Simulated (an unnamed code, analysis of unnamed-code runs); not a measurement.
# The substitutional impurity As_F in NaF (Fm-3m) at charge −2

Aim: the structure, spin and electronic states of As_F in NaF (Fm-3m) with charge −2. The model is a cell of 54 host atoms with 1 F taken out and 1 As put in.

Main program and level: unnamed code; plane-wave PAW DFT, PBEsol; relaxation and single points of a defect supercell at fixed charge in a uniform background.

**1. Set-up**

The cell holds 54 atoms: 27 Na, 26 F and 1 As. Its edges and angles: a = 9.817 Å, b = 9.817 Å, c = 9.817 Å, α = 60.0°, β = 60.0°, γ = 60.0°. It derives from NaF (space group Fm-3m). Nearest the centre at fractional (0.500, 0.500, 0.500): As28 at 0.00 Å, Na51 at 2.31 Å, Na47 at 2.31 Å, Na35 at 2.31 Å, Na45 at 2.31 Å, Na29 at 2.31 Å, Na33 at 2.31 Å, F30 at 3.27 Å. The cell carries charge −2.

Coordinates:

```xyz
54
Lattice="0.0000 6.9417 6.9417 6.9417 0.0000 6.9417 6.9417 6.9417 0.0000" Properties=species:S:1:pos:R:3 pbc="T T T"
Na    0.0000    0.0000    0.0000
F     2.3139    2.3139    2.3139
Na    2.3139    2.3139    0.0000
F     4.6278    4.6278    2.3139
Na    4.6278    4.6278    0.0000
F     6.9417    6.9417    2.3139
Na    2.3139    0.0000    2.3139
F     4.6278    2.3139    4.6278
Na    4.6278    2.3139    2.3139
F     6.9417    4.6278    4.6278
Na    6.9417    4.6278    2.3139
F     9.2556    6.9417    4.6278
Na    4.6278    0.0000    4.6278
F     6.9417    2.3139    6.9417
Na    6.9417    2.3139    4.6278
F     9.2556    4.6278    6.9417
Na    9.2556    4.6278    4.6278
F    11.5695    6.9417    6.9417
Na    0.0000    2.3139    2.3139
F     2.3139    4.6278    4.6278
Na    2.3139    4.6278    2.3139
F     4.6278    6.9417    4.6278
Na    4.6278    6.9417    2.3139
F     6.9417    9.2556    4.6278
Na    2.3139    2.3139    4.6278
F     4.6278    4.6278    6.9417
Na    4.6278    4.6278    4.6278
As    6.9417    6.9417    6.9417
Na    6.9417    6.9417    4.6278
F     9.2556    9.2556    6.9417
Na    4.6278    2.3139    6.9417
F     6.9417    4.6278    9.2556
Na    6.9417    4.6278    6.9417
F     9.2556    6.9417    9.2556
Na    9.2556    6.9417    6.9417
F    11.5695    9.2556    9.2556
Na    0.0000    4.6278    4.6278
F     2.3139    6.9417    6.9417
Na    2.3139    6.9417    4.6278
F     4.6278    9.2556    6.9417
Na    4.6278    9.2556    4.6278
F     6.9417   11.5695    6.9417
Na    2.3139    4.6278    6.9417
F     4.6278    6.9417    9.2556
Na    4.6278    6.9417    6.9417
F     6.9417    9.2556    9.2556
Na    6.9417    9.2556    6.9417
F     9.2556   11.5695    9.2556
Na    4.6278    4.6278    9.2556
F     6.9417    6.9417   11.5695
Na    6.9417    6.9417    9.2556
F     9.2556    9.2556   11.5695
Na    9.2556    9.2556    9.2556
F    11.5695   11.5695   11.5695
```

Known beforehand: the electronic dielectric constant, 1.89, and the static one, 5.29, from a response run on this crystal (DFPT, PBEsol) at that run's own cell.

The cell's shortest repeat is 9.8 Å.

The total moment is held at 2 μB.

**2. Relaxing the atoms, PBEsol**

Random displacements of about 0.05 Å break the site symmetry at the start, so that the relaxation can reach a distorted minimum if there is one. Forces are taken at the zone centre alone. The cell holds 2 electrons more than the neutral one, with a uniform background that keeps it neutral on the whole. The moment is locked at 2 μB to get this spin state; other moments, where tried, are runs of their own.

qm2_M2.relax_smeared/input.yaml

```yaml
crystal:
  lattice:
    - [0.0, 2.31390777, 2.31390777]
    - [2.31390777, 0.0, 2.31390777]
    - [2.31390777, 2.31390777, 0.0]
  atoms:
    - { symbol: Na, position: [0.0, 0.0, 0.0] }
    - { symbol: F, position: [0.5, 0.5, 0.5] }
  supercell: [3, 3, 3]
  defects: [{ substitution: { at: 27, symbol: As } }]
total_charge: -2
basis:
  ecutwfc: 420
  xc_grid: 2
hamiltonian:
  xc: pbesol
  pseudopotentials: { kind: paw, paw: { folder: soft_1 }, xc_functional: pbe }
kpoints:
  mp_grid: { grid: [1, 1, 1] }
magnetization:
  spin_polarized: true
  initial_magnetization: 2
  spin_locking: { lock_magnetization: hard }
scf:
  occupations: { method: fermi_dirac, width: 0.01 }
  max_iter: 60
output:
  forces: true
  charged_corrections: { epsilon: 1.89, static_epsilon: 5.29 }
relax:
  f_tol: 0.01
  max_steps: 80
  random_displacement: { amplitude: 0.05, seed: 1991 }
checkpoint:
  write: "../qm2_M2.relax_smeared.run"
  compress: false
  write_wavefunctions: true
  write_every: 100000
```

Run with:

```sh
$ dft run input.yaml --threads 4 --pin off --max-ram 7536MiB --backend cpu --events-out ev --progress --plain --runs-dir out
```

Numbers of over 12 decimals in the logs are rounded to 6 here.

Output:

```text
[... repeated set-up lines and file paths are left out, and long positions are rounded to six places ...]
Engine: dft, aarch64-unknown-linux-gnu
Pseudopotentials: kind: paw
Pseudopotential: Na, paw, valence charge 9, recommended cutoff 420 eV (normal), soft_1/Na.paw
Pseudopotential: F, paw, valence charge 7, recommended cutoff 420 eV (normal), soft_1/F.paw
Pseudopotential: As, paw, valence charge 15, recommended cutoff 420 eV (normal), soft_1/As.paw
Functional definition: PBEsol
  exchange = pbesol_x
  correlation = pbesol_c
Crystal: 54 atoms, lattice volume = 669.009 Å³
Basis set: ecut = 420 eV, 13107 PW (Γ), exchange–correlation on 144×144×144 points (8 copies of the dense FFT grid, shifted against one another)
Bands: 276, of which v1, the nominal top of the filled ones, is band 221 counted from 1 (220 counted from 0)
Symmetry: 1 space group operations
k-points: 1
Non-local potential: Na, projectors of the file, l = 0: 3, l = 1: 2, l = 2: 1
Non-local potential: F, projectors of the file, l = 0: 2, l = 1: 2, l = 2: 1
Non-local potential: As, projectors of the file, l = 0: 2, l = 1: 2, l = 2: 3, l = 3: 1
PAW form: soft (Blöchl's): semilocal exchange-correlation on the pseudo side does not see the compensation charge
PAW frozen core: Na, regenerated for the run's functional, and the local potential with it (the file was generated under x = pbe(κ = 0.804, μ = 0.219515), c = pbe(β = 0.066725))
PAW frozen core: F, regenerated for the run's functional, and the local potential with it (the file was generated under x = pbe(κ = 0.804, μ = 0.219515), c = pbe(β = 0.066725))
PAW frozen core: As, regenerated for the run's functional, and the local potential with it (the file was generated under x = pbe(κ = 0.804, μ = 0.219515), c = pbe(β = 0.066725))
PAW one-centre angular grid: Na, 110 points (default); XC on 64 Gauss nodes
PAW one-centre angular grid: F, 110 points (default); XC on 64 Gauss nodes
PAW one-centre angular grid: As, 590 points (default); XC on 64 Gauss nodes
Initial density: superposition of atomic densities (chi_scale 0.1, normalization cell, long waves kept (reshape's long-wave potential 0.61 eV rms))
Starting moments: Σ|m| = 2 μB on 54 of 54 sites
Initial wavefunctions: pseudopotential atomic-orbital guess
Functional: x = pbesol(κ = 0.804, μ = 0.123457), c = pbesol(β = 0.046)
SCF iter   1: F=—  HF=-65616.274348 eV  |F-HF|=—  |Δ(HF+E_count)|=         —  Δρ=1.19e-1 (↑1.14e-1 ↓1.19e-1)  dr2=3.16e2  dr2_m=1.92e-1  M=2.000 μB ∫|m|=2.002 μB  β_m=0.30  ethr=3.10e-3  ⟨swp⟩=6.0  Hψ=2100  notcnv=0
preconditioner: auto → Resta (q_TF=auto, 2.546 Å⁻¹)  ε∞=4.6  [insulator: Δε(μ)=0.025 eV  Ē_g=9.640 eV  σ=0.010 eV  W_gap=0.56  n_scr=168 (ndim 8)  ℏωp=18.3 eV  f_vac=0.000  D(μ)=34.39/eV (n_scr^D=330)  ε∞_Penn≈4.6]
spin=Collinear: Resta preconditioning applied to the charge; magnetization (m = ρ↑ − ρ↓) channel mixes plain (no charge-response kernel on spin).
SCF iter   2: F=—  HF=-65541.951571 eV  |F-HF|=—  |Δ(HF+E_count)|=    7.43e1  Δρ=4.58e-2 (↑4.15e-2 ↓4.58e-2)  dr2=6.82e1  dr2_m=5.63e-2  M=2.000 μB ∫|m|=2.001 μB  β_m=0.39  ethr=3.10e-3  ⟨swp⟩=3.0  Hψ=1046  notcnv=0  defer=98
SCF iter   3: F=—  HF=-65524.469682 eV  |F-HF|=—  |Δ(HF+E_count)|=    1.75e1  Δρ=1.94e-2 (↑1.71e-2 ↓1.94e-2)  dr2=9.91e0  dr2_m=1.61e-1  M=2.000 μB ∫|m|=2.017 μB  β_m=0.57  ethr=3.10e-3  ⟨swp⟩=3.0  Hψ=1048  notcnv=0  defer=92
SCF iter   4: F=—  HF=-65521.866248 eV  |F-HF|=—  |Δ(HF+E_count)|=    2.60e0  Δρ=8.18e-3 (↑7.32e-3 ↓8.18e-3)  dr2=2.10e0  dr2_m=1.08e-2  M=2.000 μB ∫|m|=2.037 μB  β_m=0.60  ethr=2.24e-3  ⟨swp⟩=2.0  Hψ=1042  notcnv=0  defer=92
SCF iter   5: F=—  HF=-65521.310823 eV  |F-HF|=—  |Δ(HF+E_count)|=   5.55e-1  Δρ=2.93e-3 (↑2.69e-3 ↓2.93e-3)  dr2=3.30e-1  dr2_m=5.90e-3  M=2.000 μB ∫|m|=2.071 μB  β_m=0.65  ethr=4.75e-4  ⟨swp⟩=2.0  Hψ=1041  notcnv=0  defer=92
SCF iter   6: F=—  HF=-65521.274528 eV  |F-HF|=—  |Δ(HF+E_count)|=   3.63e-2  Δρ=1.62e-3 (↑1.21e-3 ↓1.62e-3)  dr2=7.50e-2  dr2_m=2.48e-3  M=2.000 μB ∫|m|=2.082 μB  β_m=0.82  ethr=7.47e-5  ⟨swp⟩=2.0  Hψ=657  notcnv=0  defer=92
SCF iter   7: F=—  HF=-65521.275834 eV  |F-HF|=—  |Δ(HF+E_count)|=   1.31e-3  Δρ=4.45e-4 (↑3.62e-4 ↓4.45e-4)  dr2=9.75e-3  dr2_m=1.89e-4  M=2.000 μB ∫|m|=2.078 μB  β_m=0.83  ethr=1.70e-5  ⟨swp⟩=3.0  Hψ=880  notcnv=0  defer=92
SCF iter   8: F=—  HF=-65521.273570 eV  |F-HF|=—  |Δ(HF+E_count)|=   2.26e-3  Δρ=2.39e-4 (↑1.79e-4 ↓2.39e-4)  dr2=1.79e-3  dr2_m=2.66e-5  M=2.000 μB ∫|m|=2.076 μB  β_m=0.80  ethr=2.21e-6  ⟨swp⟩=2.0  Hψ=1042  notcnv=0  defer=92
SCF iter   9: F=—  HF=-65521.274150 eV  |F-HF|=—  |Δ(HF+E_count)|=   5.80e-4  Δρ=1.24e-4 (↑1.02e-4 ↓1.24e-4)  dr2=3.86e-4  dr2_m=9.82e-6  M=2.000 μB ∫|m|=2.075 μB  β_m=0.83  ethr=4.04e-7  ⟨swp⟩=2.0  Hψ=865  notcnv=0  defer=92
SCF iter  10: F=—  HF=-65521.274088 eV  |F-HF|=—  |Δ(HF+E_count)|=   6.17e-5  Δρ=9.28e-5 (↑3.61e-5 ↓9.28e-5)  dr2=1.05e-4  dr2_m=1.11e-5  M=2.000 μB ∫|m|=2.074 μB  β_m=0.92  ethr=8.73e-8  ⟨swp⟩=2.0  Hψ=849  notcnv=0  defer=92
SCF iter  11: F=—  HF=-65521.274105 eV  |F-HF|=—  |Δ(HF+E_count)|=   1.68e-5  Δρ=7.67e-5 (↑3.92e-5 ↓7.67e-5)  dr2=7.15e-5  dr2_m=7.17e-6  M=2.000 μB ∫|m|=2.074 μB  β_m=0.96  ethr=2.37e-8  ⟨swp⟩=2.5  Hψ=852  notcnv=0  defer=92
SCF iter  12: F=—  HF=-65521.274104 eV  |F-HF|=—  |Δ(HF+E_count)|=   2.74e-7  Δρ=5.76e-5 (↑2.49e-5 ↓5.76e-5)  dr2=4.13e-5  dr2_m=4.25e-6  M=2.000 μB ∫|m|=2.074 μB  β_m=0.98  ethr=1.62e-8  ⟨swp⟩=2.5  Hψ=852  notcnv=0  defer=92
SCF iter  13: F=—  HF=-65521.274100 eV  |F-HF|=—  |Δ(HF+E_count)|=   4.50e-6  Δρ=2.61e-5 (↑2.00e-5 ↓2.61e-5)  dr2=8.55e-6  dr2_m=4.22e-7  M=2.000 μB ∫|m|=2.074 μB  β_m=0.97  ethr=9.35e-9  ⟨swp⟩=3.0  Hψ=944  notcnv=0  defer=92
SCF iter  14: F=—  HF=-65521.274101 eV  |F-HF|=—  |Δ(HF+E_count)|=   1.45e-6  Δρ=1.66e-5 (↑1.32e-5 ↓1.66e-5)  dr2=3.83e-6  dr2_m=1.62e-7  M=2.000 μB ∫|m|=2.074 μB  β_m=0.87  ethr=5.66e-10  ⟨swp⟩=4.5  Hψ=1610  notcnv=0
SCF iter  15: F=—  HF=-65521.274101 eV  |F-HF|=—  |Δ(HF+E_count)|=   1.58e-7  Δρ=7.40e-6 (↑3.28e-6 ↓7.40e-6)  dr2=5.44e-7  dr2_m=6.70e-8  M=2.000 μB ∫|m|=2.074 μB  β_m=0.94  ethr=5.66e-10  ⟨swp⟩=4.0  Hψ=1565  notcnv=0
SCF iter  16: F=-65521.274101 eV  HF=-65521.274101 eV  |F-HF|=1.59e-8  |Δ(HF+E_count)|=   1.76e-7  Δρ=2.83e-6 (↑1.24e-6 ↓2.83e-6)  dr2=8.68e-8  dr2_m=9.98e-9  M=2.000 μB ∫|m|=2.074 μB  ethr=1.23e-10  ⟨swp⟩=4.0  Hψ=1485  notcnv=0
SCF 1 converged in 16 iterations: F = -65521.274101 eV  dr2 = 8.68e-8
  greatest PAW one-centre occupation: 0.999 electrons in one spin orbital (limit 2), on the Na atom at site 28 (counted from 0), in its partial waves of l = 0
[...]
relax step   3: F+E_penalty+E_count = -65523.52635439 eV  Δ(F+E_penalty+E_count) = -5.483e-1 eV  max|allowed force component| = 1.529e-1 eV/Å  Δτ_max = 0.1479 Å  (8 SCF iters, dr2 threshold 1.00e-4 eV, accepted)
relax step   4: F+E_penalty+E_count = -65523.51073310 eV  Δ(F+E_penalty+E_count) = +1.562e-2 eV  max|allowed force component| = 2.319e-1 eV/Å  Δτ_max = 0.1150 Å  (10 SCF iters, dr2 threshold 1.46e-6 eV, rejected (line search))
relax step   5: F+E_penalty+E_count = -65523.56178320 eV  Δ(F+E_penalty+E_count) = -3.543e-2 eV  max|allowed force component| = 3.457e-2 eV/Å  Δτ_max = 0.0505 Å  (10 SCF iters, accepted)
relax step   6: F+E_penalty+E_count = -65523.56407747 eV  Δ(F+E_penalty+E_count) = -2.294e-3 eV  max|allowed force component| = 1.333e-2 eV/Å  Δτ_max = 0.0114 Å  (9 SCF iters, accepted)
SCF iter   1: F=—  HF=-65523.564612 eV  |F-HF|=—  |Δ(HF+E_count)|=         —  Δρ=4.39e-4 (↑3.48e-4 ↓4.39e-4)  dr2=2.60e-3  dr2_m=7.11e-5  M=2.000 μB ∫|m|=2.074 μB  β_m=0.30  ethr=4.55e-6  ⟨swp⟩=5.0  Hψ=1060  notcnv=0  defer=94
SCF iter   2: F=—  HF=-65523.564101 eV  |F-HF|=—  |Δ(HF+E_count)|=   5.11e-4  Δρ=3.07e-4 (↑2.47e-4 ↓3.07e-4)  dr2=1.28e-3  dr2_m=3.25e-5  M=2.000 μB ∫|m|=2.074 μB  β_m=0.65  ethr=5.87e-7  ⟨swp⟩=1.5  Hψ=718  notcnv=0  defer=94
SCF iter   3: F=—  HF=-65523.563611 eV  |F-HF|=—  |Δ(HF+E_count)|=   4.90e-4  Δρ=3.33e-5 (↑2.96e-5 ↓3.33e-5)  dr2=1.69e-5  dr2_m=5.54e-7  M=2.000 μB ∫|m|=2.075 μB  β_m=0.63  ethr=2.90e-7  ⟨swp⟩=2.0  Hψ=770  notcnv=0  defer=94
SCF iter   4: F=—  HF=-65523.564711 eV  |F-HF|=—  |Δ(HF+E_count)|=   1.10e-3  Δρ=1.53e-5 (↑1.27e-5 ↓1.53e-5)  dr2=3.00e-6  dr2_m=2.47e-7  M=2.000 μB ∫|m|=2.075 μB  β_m=0.66  ethr=3.82e-9  ⟨swp⟩=2.5  Hψ=846  notcnv=0  defer=94
SCF iter   5: F=—  HF=-65523.564712 eV  |F-HF|=—  |Δ(HF+E_count)|=   6.33e-7  Δρ=1.13e-5 (↑4.35e-6 ↓1.13e-5)  dr2=1.28e-6  dr2_m=2.23e-7  M=2.000 μB ∫|m|=2.075 μB  β_m=0.83  ethr=6.79e-10  ⟨swp⟩=2.0  Hψ=803  notcnv=0  defer=94
SCF iter   6: F=—  HF=-65523.564713 eV  |F-HF|=—  |Δ(HF+E_count)|=   6.00e-7  Δρ=5.57e-6 (↑2.97e-6 ↓5.57e-6)  dr2=3.08e-7  dr2_m=4.77e-8  M=2.000 μB ∫|m|=2.075 μB  β_m=0.89  ethr=2.90e-10  ⟨swp⟩=2.5  Hψ=928  notcnv=0  defer=94
SCF iter   7: F=—  HF=-65523.564713 eV  |F-HF|=—  |Δ(HF+E_count)|=   1.13e-7  Δρ=3.20e-6 (↑2.44e-6 ↓3.20e-6)  dr2=1.29e-7  dr2_m=8.02e-9  M=2.000 μB ∫|m|=2.075 μB  β_m=0.73  ethr=2.26e-11  ⟨swp⟩=4.0  Hψ=1565  notcnv=0
SCF iter   8: F=-65523.564713 eV  HF=-65523.564713 eV  |F-HF|=1.24e-10  |Δ(HF+E_count)|=   1.91e-8  Δρ=5.43e-7 (↑4.34e-7 ↓5.43e-7)  dr2=3.16e-9  dr2_m=4.46e-10  M=2.000 μB ∫|m|=2.075 μB  ethr=2.26e-11  ⟨swp⟩=4.0  Hψ=1553  notcnv=0
SCF 7 converged in 8 iterations: F = -65523.564713 eV  dr2 = 3.16e-9
relax step   7: F+E_penalty+E_count = -65523.56471277 eV  Δ(F+E_penalty+E_count) = -6.353e-4 eV  max|allowed force component| = 5.755e-3 eV/Å  Δτ_max = 0.0075 Å  (8 SCF iters, accepted)
NSCF: frozen V_eff on 1 k-points
the band table was solved once a step of the walk had ended and its energy, with any forces and stress, was formed, with the checks that follow a solve (2034 applications of the Hamiltonian). They found nothing against the state; [...]
SCF converged after 8 iterations
Stability checked in part: among states of this total moment the steps that led to this state did not find it unstable. No probe was made; neither looks for a lower state of another moment (fixed_total_moment; see scf.lower_state_search)
Magnetization: 2.0000 μB (222.0000 up, 220.0000 down)
Absolute magnetization: 2.0794 μB (∫|ρ↑−ρ↓|, with the PAW one-centre terms)
Spin contamination: 0.0034 ħ² per cell (⟨S²⟩ above its minimum at these occupations)
Per-site moments (μB) at R_I (Å): [(0.00502045, 0.919161), (0.00169422, 0.950534), (0.00516853, 0.911783), [... 51 left out ...]
Free energy (F): -65523.564713 eV
Harris-Foulkes:  -65523.564713 eV  (|F-HF|=1.24e-10)
Internal energy: -65523.564713 eV  (E = F + TS)
E sigma→0 (E₀):  -65523.564713 eV
Entropy (-TS):   -0.000000 eV (-0.000 meV/atom)
Fermi energy:    6.769505 (↑ 8.645170, ↓ 6.111972) eV
--- Per-component energies (eV) ---
  E_band       = -6448.183905
  E_kinetic    = 8363.541957
  E_local      = -51041.039540  (includes V_loc(G=0)·N_el)
  E_nonlocal   = 9420.848415
  E_hartree    = 17698.533990
  E_xc         = -3075.520624
  E_vxc        = -3956.659083  (∫ρ·V_xc dr)
  E_paw        = -14774.010882  (= ΣΔE_a)
  E_vpaw       = -4631.964321  (= ΣTr[D̂ρ^β])
  E_aug_tail   = 0.018548  (compensation charges beyond the density's cutoff)
  E_ewald      = -32119.483249
  E_core_change = 3.546672  (= ΣΔE_core)
  E_smearing   = -0.000000  (= −TS)
  E_closure    = -0.000000  (closes the sum)
  E_deformation_potential = -26.470244  (in the stress; not in F)
  Σ components = -65523.564713   (vs F -65523.564713, Δ=0.00e0)
--- Forces (eV/Å), atoms counted from 1 ---
  atom   1  Na     0.00004275     0.00029642     0.00112850
  atom   2  F      0.00145400     0.00035600     0.00374502
  [... 7 atoms left out ...]
  atom  10  F      0.00053044     0.00264421    -0.00407986
  [... 11 atoms left out ...]
  atom  22  F      0.00057190    -0.00009998    -0.00112422
  [... 3 atoms left out ...]
  atom  26  F     -0.00479415    -0.00274652    -0.00140465
  [... 1 atom left out ...]
  atom  28  As    -0.00076204     0.00059789    -0.00162098
  atom  29  Na     0.00104066    -0.00399775    -0.00154446
  [... 3 atoms left out ...]
  atom  33  Na    -0.00052488    -0.00077266     0.00385807
  [... 1 atom left out ...]
  atom  35  Na     0.00240493     0.00297345     0.00342255
  [... 9 atoms left out ...]
  atom  45  Na    -0.00093106    -0.00571413    -0.00405193
  [... 1 atom left out ...]
  atom  47  Na    -0.00067963     0.00247085     0.00425073
  [... 3 atoms left out ...]
  atom  51  Na     0.00086146     0.00575493    -0.00023640
  [... 3 atoms left out ...]
  max |Σ_I F_I| component: 5.44e-5 eV/Å
--- Charged-cell corrections in eV (Makov–Payne, q = -2.000 e, ε = 5.290) ---
  F (periodic)     = -65523.564713  (uncorrected; the corrections below are reported, never added to it)
  E_corr1          = +1.797857  (monopole, q²α_M/2εL)
  F Makov-Payne    = -65521.766856  (F + E_corr1; no measured alignment; for a localised charge, not one spread in a band: unchecked)
  no potential alignment in this run, which stands beside a crystal: run the host's input off dft write-host-input, and read the two finished runs by dft place-levels (neither reads a slab, a wire or a sheet, whose cell leaves a vacuum)
--- Band table (eV) ---
  k-point 0 ↑: bands = ["-45.7377", "-45.7344", "-45.7337", "-45.7330", [... 268 left out ...] "15.3017", "15.5053", "15.5131", "15.5724"]
  k-point 0 ↓: bands = ["-45.7322", "-45.7290", "-45.7282", "-45.7275", [... 268 left out ...] "15.4325", "15.6289", "15.6368", "15.7849"]
--- Relaxed structure (7 steps of the walk, 6 accepted, 0 SCFs on fresh bases) ---
  F+E_penalty+E_count = -65523.56471277 eV   max|allowed force component| = 5.755e-3 eV/Å
  atoms:
    - { symbol: Na, position: [0.000436, 8.959782578798282e-5, -8.448107651292053e-5] }
    - { symbol: F, position: [0.166863, 0.166391, 0.165484] }
    [... 7 atoms left out ...]
    - { symbol: F, position: [0.150160, 0.500221, 0.499753] }
    [... 11 atoms left out ...]
    - { symbol: F, position: [0.500583, 0.149644, 0.500058] }
    [... 3 atoms left out ...]
    - { symbol: F, position: [0.501112, 0.500859, 0.155474] }
    [... 1 atom left out ...]
    - { symbol: As, position: [0.500487, 0.500245, 0.499759] }
    - { symbol: Na, position: [0.316633, 0.315493, 0.677844] }
    [... 3 atoms left out ...]
    - { symbol: Na, position: [0.309252, 0.684152, 0.322587] }
    [... 1 atom left out ...]
    - { symbol: Na, position: [0.315644, 0.690871, 0.677573] }
    [... 9 atoms left out ...]
    - { symbol: Na, position: [0.685326, 0.309038, 0.322506] }
    [... 1 atom left out ...]
    - { symbol: Na, position: [0.690979, 0.315555, 0.677762] }
    [... 3 atoms left out ...]
    - { symbol: Na, position: [0.684451, 0.684710, 0.321767] }
    [... 3 atoms left out ...]
```

The job ended after 82 s (4 threads of Arm Neoverse V1, shared host; peak memory 1.5 GiB).

Relaxation path:

| step | energy less that of the first step (eV) | largest force component (eV/Å) |
| --- | --- | --- |
| 1 | 0.0000 | 3.0309 |
| 2 | -1.7039 | 1.4680 |
| 3 | -2.2523 | 0.1529 |
| 4 | -2.2366 | 0.2319 |
| 5 | -2.2877 | 0.0346 |
| 6 | -2.2900 | 0.0133 |
| 7 | -2.2906 | 0.0058 |

Relaxation step 4 was tried and not accepted.

The atoms that moved most (Å, from the sites as typed, ahead of the random displacement, the mean shift of all atoms taken out):

| atom | dx | dy | dz | length |
| --- | --- | --- | --- | --- |
| Na33 | 0.047 | -0.244 | -0.049 | 0.254 |
| Na51 | 0.045 | 0.041 | 0.246 | 0.253 |
| Na45 | -0.244 | 0.052 | -0.042 | 0.253 |
| Na35 | 0.244 | -0.050 | 0.042 | 0.253 |
| Na47 | -0.046 | 0.243 | 0.042 | 0.251 |
| Na29 | -0.046 | -0.041 | -0.243 | 0.251 |
| F34 | 0.119 | -0.001 | 0.118 | 0.167 |
| F16 | 0.119 | -0.118 | -0.001 | 0.167 |

The largest force component ends at 0.0058 eV/Å, within the tolerance of 0.01 eV/Å. The energy fell by 2.29 eV, counted from the randomly displaced start.

Neighbours of As28 at the end:

| atom | distance (Å) |
| --- | --- |
| Na51 | 2.558 |
| Na33 | 2.558 |
| Na35 | 2.558 |
| Na45 | 2.559 |
| Na47 | 2.559 |
| Na29 | 2.559 |
| F26 | 3.374 |
| F30 | 3.374 |
| F32 | 3.377 |
| F44 | 3.377 |
| F12 | 3.379 |
| F24 | 3.380 |

[end of part 1 of 2]

[Logs are printed without paths, hosts, clocks, repeated set-up lines and the standing remarks that a program may print on its own settings, such as how far it seeks lower states.]

[Hosts, paths, dates, database ids (printed as entryN), source tags and the programs' standing remarks are cut or masked in the printed files.]

[A defect's name tells the site on which it was built; relaxed atoms can leave that site.]

[For some hosts the program warned that the k-mesh of the response run may be too coarse for force constants and the static dielectric constant; such warnings are not shown here.]
